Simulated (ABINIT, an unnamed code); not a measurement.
**A GW run on NaHO (P4/nmm) in ABINIT, with inputs changed**

A base run on NaHO (P4/nmm), then changed inputs.

Program: ABINIT 10.8.3. Level of theory: LDA and many-body steps on it, plane waves. Results are calculated unless marked as measured.

**1. Starting point**

The structure is tetragonal, space group P4/nmm (No. 129). The conventional cell has a = 4.410 Å, b = 4.410 Å, c = 3.215 Å, α = 90.00°, β = 90.00°, γ = 90.00°. Na has 4 O at 2.33 Å nearest. Nearest to H lie 1 O at 0.97 Å. O has 2 H at 0.97 to 2.25 Å and 4 Na at 2.33 Å nearest. Farther neighbours and most contacts between anions are not listed.

The cell and positions are those that the Materials Project relaxed with its own functionals (PBE, PBE+U or r2SCAN), kept fixed.

**2. Screening, 2×2×4 mesh, 57 bands, screening to 114.3 eV**

This step: ABINIT 10.8.3; RPA screening on LDA, plane waves, norm-conserving pseudopotentials.

The RPA dielectric matrix is built and inverted for each q.

Input file run.abi:

```
acell 3*1.0 Angstrom
rprim 
  4.410346716200 0.000000000000 0.000000000000
  0.000000000000 4.410346716200 0.000000000000
  0.000000000000 0.000000000000 3.215392708200
ntypat 3
znucl 11 1 8
natom 6
typat 1 1 2 2 3 3
xred 
  0.000000000000 0.000000000000 0.000000000000
  0.500000000000 0.500000000000 0.000000000000
  0.000000000000 0.500000000000 0.535675870000
  0.500000000000 0.000000000000 0.464324130000
  0.000000000000 0.500000000000 0.235235840000
  0.500000000000 0.000000000000 0.764764160000
pp_dirpath "pseudos"
pseudos "Na.upf, H.upf, O.upf"
ecut 38
ngkpt 2 2 4
nshiftk 1
shiftk 0 0 0
kptopt 1
chksymbreak 0
istwfk *1
occopt 1
irdwfk 1
optdriver 3
nband 57
ecuteps 4.2
inclvkb 2
awtr 1
symchi 1
indata_prefix "in"
outdata_prefix "out"
tmpdata_prefix "tmp"
```

Command:

```sh
> OMP_NUM_THREADS=1 mpirun -n 4 abinit run.abi > log
```

Output:

```text
.Version 10.8.3 of ABINIT. v10.8.2 released Aug 2026.

 Symmetries : space group P4/n m m (#129); Bravais tP (primitive tetrag.)
[... echo of the input left out ...]
== DATASET  1 ==================================================================
-   mpi_nproc: 4, omp_nthreads: 1 (-1 if OMP is not activated)

--- !DatasetInfo
iteration_state: {dtset: 1, }
dimensions: {natom: 6, nkpt: 9, mband: 57, nsppol: 1, nspinor: 1, nspden: 1, mpw: 4789, }
cutoff_energies: {ecut:  38.0, pawecutdg:  -1.0, }
electrons: {nelect:   3.20000000E+01, charge:   0.00000000E+00, occopt:   1.00000000E+00, tsmear:   1.00000000E-02, }

 SCREENING: Calculation of the susceptibility and dielectric matrices

 Based on a program developped by R.W. Godby, V. Olevano, G. Onida, and L. Reining.
 Incorporated in ABINIT by V. Olevano, G.-M. Rignanese, and M. Torrent.
.Using double precision arithmetic ; gwpc =  8

[... cell and pseudopotentials left out ...]
--------------------------------------------------------------------------------

 ==== K-mesh for the wavefunctions ====
 Number of points in the irreducible wedge :     9
[... list of points left out ...]
 Together with 16 symmetry operations and time-reversal symmetry
 yields    16 points in the full Brillouin Zone.

 ==== Q-mesh for the screening function ====
 Number of points in the irreducible wedge :     9
[... list of points left out ...]
 Together with 16 symmetry operations and time-reversal symmetry
 yields    16 points in the full Brillouin Zone.

 setmesh: FFT mesh size selected  =    32x   32x   24
          total number of points  =        24576

 vcoul_init : cutoff-mode = AUXILIARY_FUNCTION
 q-points for optical limit:   1
     1)      0.000010    0.000020    0.000030

- screening: taking advantage of time-reversal symmetry
- Maximum band index for partially occupied states nbvw = 16
- Remaining bands to be divided among processors   nbcw = 41
- Number of bands treated by each node ~10

 Number of electrons calculated from density =   32.0000; Expected =   32.0000
 average of density, n =  0.075818
 r_s =    1.4657
 omega_plasma =   26.5609 [eV]

 calculating chi0 at frequencies [eV] :
  1    0.000000E+00    0.000000E+00
  2    0.000000E+00    2.656089E+01

--------------------------------------------------------------------------------
  q-point number  1        q = ( 0.000000, 0.000000, 0.000000) [r.l.u.]
--------------------------------------------------------------------------------
[... chi0 elements left out ...]
 For q-point:  0.000010 0.000020 0.000030
  dielectric constant =   2.3442
  dielectric constant without local fields =   2.5606

  Average fulfillment of the sum rule on Im[epsilon] for q-point    1 :     30.87  [%]
[... wings left out ...]
  q-point number  2        q = ( 0.500000, 0.000000, 0.000000) [r.l.u.]
--------------------------------------------------------------------------------
[... chi0 elements left out ...]
  Average fulfillment of the sum rule on Im[epsilon] for q-point    2 :     38.83  [%]

 [... 7 further q-points ...]
```

Run time: 12 s. Hardware: 4 MPI ranks of Arm Neoverse V2, shared host; peak memory 0.9 GiB; 46 s of CPU time.

Numbers from this step:

```
ε∞ with local fields, on this mesh, along the program's q direction : 2.344
the same without local fields                                       : 2.561
plasma frequency                                                    : 26.56 eV
plane waves in the screening matrix                                 : 161
```

Local fields lower ε∞ by 8 %. On a Γ-centred mesh this coarse the value itself is usually too large, while a short band sum pulls it down.

**3. Base**

The self-energy is evaluated for the states that the input lists, and the levels follow from it, in one-shot runs by the linearised quasiparticle equation.

This step: G0W0 on LDA, plane waves, norm-conserving pseudopotentials.

run.abi: that of step 2 with these lines changed.

```diff
@@ -27,8 +27,17 @@
 irdwfk 1
-optdriver 3
+optdriver 4
 nband 57
+gwcalctyp 0
+ecutsigx 38
+symsigma 1
+nkptgw 2
+kptgw 
+  0.5000000000 0.5000000000 0.0000000000
+  0.0000000000 0.0000000000 0.0000000000
+bdgw 
+  15 18
+  15 18
 ecuteps 4.2
-inclvkb 2
-awtr 1
-symchi 1
+irdscr 1
+ppmodel 1
 indata_prefix "in"
```

Output:

```text
.Version 10.8.3 of ABINIT. v10.8.2 released Aug 2026.

 Symmetries : space group P4/n m m (#129); Bravais tP (primitive tetrag.)
[... echo of the input left out ...]
== DATASET  1 ==================================================================
-   mpi_nproc: 4, omp_nthreads: 1 (-1 if OMP is not activated)

--- !DatasetInfo
iteration_state: {dtset: 1, }
dimensions: {natom: 6, nkpt: 9, mband: 57, nsppol: 1, nspinor: 1, nspden: 1, mpw: 4789, }
cutoff_energies: {ecut:  38.0, pawecutdg:  -1.0, }
electrons: {nelect:   3.20000000E+01, charge:   0.00000000E+00, occopt:   1.00000000E+00, tsmear:   1.00000000E-02, }

 SIGMA: Calculation of the GW corrections

 Based on a program developped by R.W. Godby, V. Olevano, G. Onida, and L. Reining.
 Incorporated in ABINIT by V. Olevano, G.-M. Rignanese, and M. Torrent.
.Using double precision arithmetic ; gwpc =  8

[... cell and pseudopotentials left out ...]
--------------------------------------------------------------------------------

 ==== K-mesh for the wavefunctions ====
 Number of points in the irreducible wedge :     9
[... list of points left out ...]
 Together with 16 symmetry operations and time-reversal symmetry
 yields    16 points in the full Brillouin Zone.

 ==== Q-mesh for screening function ====
 Number of points in the irreducible wedge :     9
[... list of points left out ...]
 Together with 16 symmetry operations and time-reversal symmetry
 yields    16 points in the full Brillouin Zone.

 vcoul_init : cutoff-mode = AUXILIARY_FUNCTION
 q-points for optical limit:   1
     1)      0.000010    0.000020    0.000030
 setmesh: FFT mesh size selected  =    48x   48x   36
          total number of points  =        82944

 Number of electrons calculated from density =   32.0000; Expected =   32.0000
 average of density, n =  0.075818
 r_s =    1.4657
 omega_plasma =   26.5609 [eV]

 === KS Band Gaps ===
  >>>> For spin  1
   Minimum direct gap =   3.2410 [eV], located at k-point      :   0.0000  0.0000  0.0000
   Fundamental gap    =   3.1944 [eV], Top of valence bands at :   0.5000  0.5000  0.0000
                                       Bottom of conduction at :   0.0000  0.0000  0.0000
 SIGMA fundamental parameters:
 PLASMON POLE MODEL  1
 number of plane-waves for SigmaX                 4789
 number of plane-waves for SigmaC and W            161
 number of plane-waves for wavefunctions          4789
 number of bands                                    57
 number of independent spin polarizations            1
 number of spinorial components                      1
 number of k-points in IBZ                           9
 number of q-points in IBZ                           9
 number of symmetry operations                      16
 number of k-points in BZ                           16
 number of q-points in BZ                           16
 number of frequencies for dSigma/dE                 9
 frequency step for dSigma/dE [eV]                0.25
 number of omega for Sigma on real axis              0
 max omega for Sigma on real axis  [eV]           0.00
 zcut for avoiding poles [eV]                     0.10

 EPSILON^-1 parameters (SCR file):
 dimension of the eps^-1 matrix on file            161
 dimension of the eps^-1 matrix used               161
 number of plane-waves for wavefunctions          4789
 number of bands                                    57
 number of q-points in IBZ                           9
 number of frequencies                               2
 number of real frequencies                          1
 number of imag frequencies                          1

 matrix elements of self-energy operator (all in [eV])

 Perturbative Calculation

--- !SelfEnergy_ee
iteration_state: {dtset: 1, }
kpoint     : [   0.500,    0.500,    0.000, ]
spin       : 1
KS_gap     :    6.001
QP_gap     :    9.240
Delta_QP_KS:    3.239
data: !SigmaeeData |
     Band     E0 <VxcDFT>   SigX SigC(E0)      Z dSigC/dE  Sig(E)    E-E0       E
       15  -0.607 -18.975 -24.863   4.367   0.796  -0.257 -20.185  -1.210  -1.817
       16  -0.607 -18.975 -24.863   4.367   0.796  -0.257 -20.185  -1.210  -1.817
       17   5.394 -10.520  -5.329  -2.842   0.864  -0.157  -8.491   2.029   7.423
       18   5.394 -10.520  -5.329  -2.842   0.864  -0.157  -8.491   2.029   7.423

--- !SelfEnergy_ee
iteration_state: {dtset: 1, }
kpoint     : [   0.000,    0.000,    0.000, ]
spin       : 1
KS_gap     :    3.241
QP_gap     :    6.243
Delta_QP_KS:    3.002
data: !SigmaeeData |
     Band     E0 <VxcDFT>   SigX SigC(E0)      Z dSigC/dE  Sig(E)    E-E0       E
       15  -0.654 -18.927 -24.845   4.367   0.796  -0.256 -20.161  -1.235  -1.889
       16  -0.654 -18.927 -24.845   4.367   0.796  -0.256 -20.161  -1.235  -1.889
       17   2.587 -10.080  -5.449  -2.600   0.870  -0.150  -8.313   1.767   4.354
       18   6.670 -10.454  -4.999  -2.929   0.862  -0.160  -8.277   2.178   8.847

== END DATASET(S) ==============================================================
================================================================================

 -outvars: echo values of variables after computation  --------
           etotal      0.0000000000E+00
            nband          57
             nkpt           9
          spgroup         129
 [... the other variables as echoed above ...]

 Calculation completed.
```

Wall time 3.6 s (4 MPI ranks); peak memory 0.64 GiB; 14 s of CPU time.

This step gave:

| Quantity | Value |
| --- | --- |
| G0W0 gap on the points computed | 6.171 eV |
| starting gap on the mesh | 3.194 eV |
| k of the valence top | 0.5, 0.5, 0 |
| k of the conduction bottom | 0, 0, 0 |
| Z at the valence top | 0.796 |
| Z at the conduction bottom | 0.87 |
| least direct G0W0 gap on the computed points | 6.243 eV |

The gap on the mesh goes from 3.19 eV to 6.17 eV, a correction of +2.98 eV.

**4. No symmetry in the self-energy**

run.abi: that of step 3 with these lines changed.

```diff
@@ -31,3 +31,3 @@
 ecutsigx 38
-symsigma 1
+symsigma 0
 nkptgw 2
```

Output:

```text
.Version 10.8.3 of ABINIT. v10.8.2 released Aug 2026.

 Symmetries : space group P4/n m m (#129); Bravais tP (primitive tetrag.)
[... echo of the input left out ...]
== DATASET  1 ==================================================================
-   mpi_nproc: 4, omp_nthreads: 1 (-1 if OMP is not activated)

--- !DatasetInfo
iteration_state: {dtset: 1, }
dimensions: {natom: 6, nkpt: 9, mband: 57, nsppol: 1, nspinor: 1, nspden: 1, mpw: 4789, }
cutoff_energies: {ecut:  38.0, pawecutdg:  -1.0, }
electrons: {nelect:   3.20000000E+01, charge:   0.00000000E+00, occopt:   1.00000000E+00, tsmear:   1.00000000E-02, }

 SIGMA: Calculation of the GW corrections

 Based on a program developped by R.W. Godby, V. Olevano, G. Onida, and L. Reining.
 Incorporated in ABINIT by V. Olevano, G.-M. Rignanese, and M. Torrent.
.Using double precision arithmetic ; gwpc =  8

[... cell and pseudopotentials left out ...]
--------------------------------------------------------------------------------

 ==== K-mesh for the wavefunctions ====
 Number of points in the irreducible wedge :     9
[... list of points left out ...]
 Together with 16 symmetry operations and time-reversal symmetry
 yields    16 points in the full Brillouin Zone.

 ==== Q-mesh for screening function ====
 Number of points in the irreducible wedge :     9
[... list of points left out ...]
 Together with 16 symmetry operations and time-reversal symmetry
 yields    16 points in the full Brillouin Zone.

 vcoul_init : cutoff-mode = AUXILIARY_FUNCTION
 q-points for optical limit:   1
     1)      0.000010    0.000020    0.000030
 setmesh: FFT mesh size selected  =    48x   48x   36
          total number of points  =        82944

 Number of electrons calculated from density =   32.0000; Expected =   32.0000
[...]
number of omega for Sigma on real axis              0
 max omega for Sigma on real axis  [eV]           0.00
 zcut for avoiding poles [eV]                     0.10

 EPSILON^-1 parameters (SCR file):
 dimension of the eps^-1 matrix on file            161
 dimension of the eps^-1 matrix used               161
 number of plane-waves for wavefunctions          4789
 number of bands                                    57
 number of q-points in IBZ                           9
 number of frequencies                               2
 number of real frequencies                          1
 number of imag frequencies                          1

 matrix elements of self-energy operator (all in [eV])

 Perturbative Calculation

--- !SelfEnergy_ee
iteration_state: {dtset: 1, }
kpoint     : [   0.500,    0.500,    0.000, ]
spin       : 1
KS_gap     :    6.001
QP_gap     :    9.239
Delta_QP_KS:    3.238
data: !SigmaeeData |
     Band     E0 <VxcDFT>   SigX SigC(E0)      Z dSigC/dE  Sig(E)    E-E0       E
       15  -0.607 -18.975 -24.863   4.367   0.796  -0.257 -20.185  -1.210  -1.817
       16  -0.607 -18.975 -24.863   4.368   0.796  -0.257 -20.185  -1.209  -1.817
       17   5.394 -10.520  -5.329  -2.842   0.864  -0.157  -8.491   2.029   7.423
[...]
--- !SelfEnergy_ee
iteration_state: {dtset: 1, }
kpoint     : [   0.000,    0.000,    0.000, ]
spin       : 1
KS_gap     :    3.241
QP_gap     :    6.243
Delta_QP_KS:    3.002
data: !SigmaeeData |
     Band     E0 <VxcDFT>   SigX SigC(E0)      Z dSigC/dE  Sig(E)    E-E0       E
[...]
17   2.587 -10.080  -5.449  -2.600   0.870  -0.150  -8.313   1.767   4.354
       18   6.670 -10.454  -4.999  -2.929   0.862  -0.160  -8.277   2.178   8.847

== END DATASET(S) ==============================================================
================================================================================

 -outvars: echo values of variables after computation  --------
           etotal      0.0000000000E+00
            nband          57
             nkpt           9
          spgroup         129
 [... the other variables as echoed above ...]

 Calculation completed.
```

Run time: 4.8 s. Hardware: 4 MPI ranks; peak memory 0.64 GiB; 19 s of CPU time.

This step gave:

```
G0W0 gap on the points computed              : 6.171 eV
starting gap on the mesh                     : 3.194 eV
k of the valence top                         : 0.5, 0.5, 0
k of the conduction bottom                   : 0, 0, 0
Z at the valence top                         : 0.796
Z at the conduction bottom                   : 0.87
least direct G0W0 gap on the computed points : 6.242 eV
```

Against G0W0 in ABINIT (2×2×4 mesh, 57 bands, screening to 114.3 eV, Godby-Needs plasmon pole), the gap moves by +0.000 eV.

**5. Contour deformation on a plasmon-pole file**

run.abi: that of step 4 with these lines changed.

```diff
@@ -29,5 +29,5 @@
 nband 57
-gwcalctyp 0
+gwcalctyp 2
 ecutsigx 38
-symsigma 0
+symsigma 1
 nkptgw 2
@@ -41,3 +41,2 @@
 irdscr 1
-ppmodel 1
 indata_prefix "in"
```

Output:

```text
.Version 10.8.3 of ABINIT. v10.8.2 released Aug 2026.

 Symmetries : space group P4/n m m (#129); Bravais tP (primitive tetrag.)
================================================================================
 Values of the parameters that define the memory need of the present run
     intxc =       0    ionmov =       0      iscf =       7    lmnmax =       5
     lnmax =       5     mgfft =      48  mpssoang =       3    mqgrid =    3001
     natom =       6  nloc_mem =       1    nspden =       1   nspinor =       1
    nsppol =       1      nsym =      16    n1xccc =    2501    ntypat =       3
    occopt =       1   xclevel =       1
-    mband =          57        mffmem =           1         mkmem =           3
       mpw =        4789          nfft =       82944          nkpt =           9
================================================================================
  Rough estimation (10% accuracy) of disk space for files :
================================================================================

--------------------------------------------------------------------------------
------------- Echo of variables that govern the present computation ------------
--------------------------------------------------------------------------------
 -outvars: echo values of preprocessed input variables --------
            acell      1.8897261259E+00  1.8897261259E+00  1.8897261259E+00 Bohr

             bdgw          15      18      15      18
      chksymbreak           0
             ecut      3.80000000E+01 Hartree
          ecuteps      4.20000000E+00 Hartree
         ecutsigx      3.80000000E+01 Hartree
          ecutwfn      3.80000000E+01 Hartree
-          fftalg         312
        gwcalctyp           2
           irdscr           1
[...]
setmesh: FFT mesh size selected  =    48x   48x   36
          total number of points  =        82944

 Number of electrons calculated from density =   32.0000; Expected =   32.0000
 average of density, n =  0.075818
 r_s =    1.4657
 omega_plasma =   26.5609 [eV]

 === KS Band Gaps ===
  >>>> For spin  1
   Minimum direct gap =   3.2410 [eV], located at k-point      :   0.0000  0.0000  0.0000
   Fundamental gap    =   3.1944 [eV], Top of valence bands at :   0.5000  0.5000  0.0000
                                       Bottom of conduction at :   0.0000  0.0000  0.0000
 SIGMA fundamental parameters:
 CONTOUR DEFORMATION
 number of plane-waves for SigmaX                 4789
 number of plane-waves for SigmaC and W            161
 number of plane-waves for wavefunctions          4789
 number of bands                                    57
 number of independent spin polarizations            1
 number of spinorial components                      1
 number of k-points in IBZ                           9
 number of q-points in IBZ                           9
 number of symmetry operations                      16
 number of k-points in BZ                           16
 number of q-points in BZ                           16
 number of frequencies for dSigma/dE                 9
 frequency step for dSigma/dE [eV]                0.25
 number of omega for Sigma on real axis              0
 max omega for Sigma on real axis  [eV]           0.00
 zcut for avoiding poles [eV]                     0.10

 EPSILON^-1 parameters (SCR file):
 dimension of the eps^-1 matrix on file            161
 dimension of the eps^-1 matrix used               161
 number of plane-waves for wavefunctions          4789
 number of bands                                    57
 number of q-points in IBZ                           9
 number of frequencies                               2
 number of real frequencies                          1
 number of imag frequencies                          1

 matrix elements of self-energy operator (all in [eV])

 Perturbative Calculation

--- !ERROR
message: |
    Fatal error

--- !ERROR
message: |
    Fatal error

--- from the log ---
Fatal error
```

Elapsed: 2.2 s, on 4 MPI ranks; peak memory 0.17 GiB.

The run stopped with an error after 2.2 s.

The fault put into this input: contour deformation on a plasmon-pole file.

**6. The runs together**

Times are wall times on 4 MPI ranks of Arm Neoverse V2, shared host, good to a factor of about two. A run's time includes the screening step that it read.

```csv
run,mesh,bands,screening cutoff (eV),DFT gap (eV),gap on the mesh (eV),direct (eV),ε∞ used,time
base,2×2×4,57,114.3,3.194,6.171,6.243,2.34,15 s
no symmetry in the self-energy,2×2×4,57,114.3,3.194,6.171,6.242,2.34,16 s
```

**7. Summary of results**

| Item | Value |
| --- | --- |
| base | 6.171 eV |
| no symmetry in the self-energy | 6.171 eV |
| known limits | not at the basis limit; coarse k mesh |

In words: No symmetry in the self-energy: no change against base (keys changed: symsigma). Bands and cutoff are finite, so the gap is not at the basis limit. The miss can reach some tenths of an eV and take either sign; the mesh is an error of its own. In the G0W0 runs levels were corrected at 2 k points alone, so a gap called «on the mesh» is the least over those, and an edge elsewhere would be missed. The 2×2×4 mesh is coarse for this cell, which bears on the long-range parts of exchange and screening.

[Paths, hosts, dates, memory and timing lines, banners, echoed tables and standing remarks are left out of the program output.]

[Logs are printed without paths, hosts, clocks, repeated set-up lines and the standing remarks that a program may print on its own settings, such as how far it seeks lower states.]

[Runs of the session that timed out or met a known fault of the program may be left out.]

[Hosts, paths, dates, database ids (printed as entryN), source tags and the programs' standing remarks are cut or masked in the printed files.]

[G0W0 gaps are taken among the corrected bands and points alone; a level outside them can change the order at an edge.]

[Where the unnamed code stands beside ABINIT at settings called matched, ABINIT's density can come from a denser mesh and the files from another edition; pairs whose starting gaps differed by over 0.03 eV were left out, so agreement reads better than it is.]
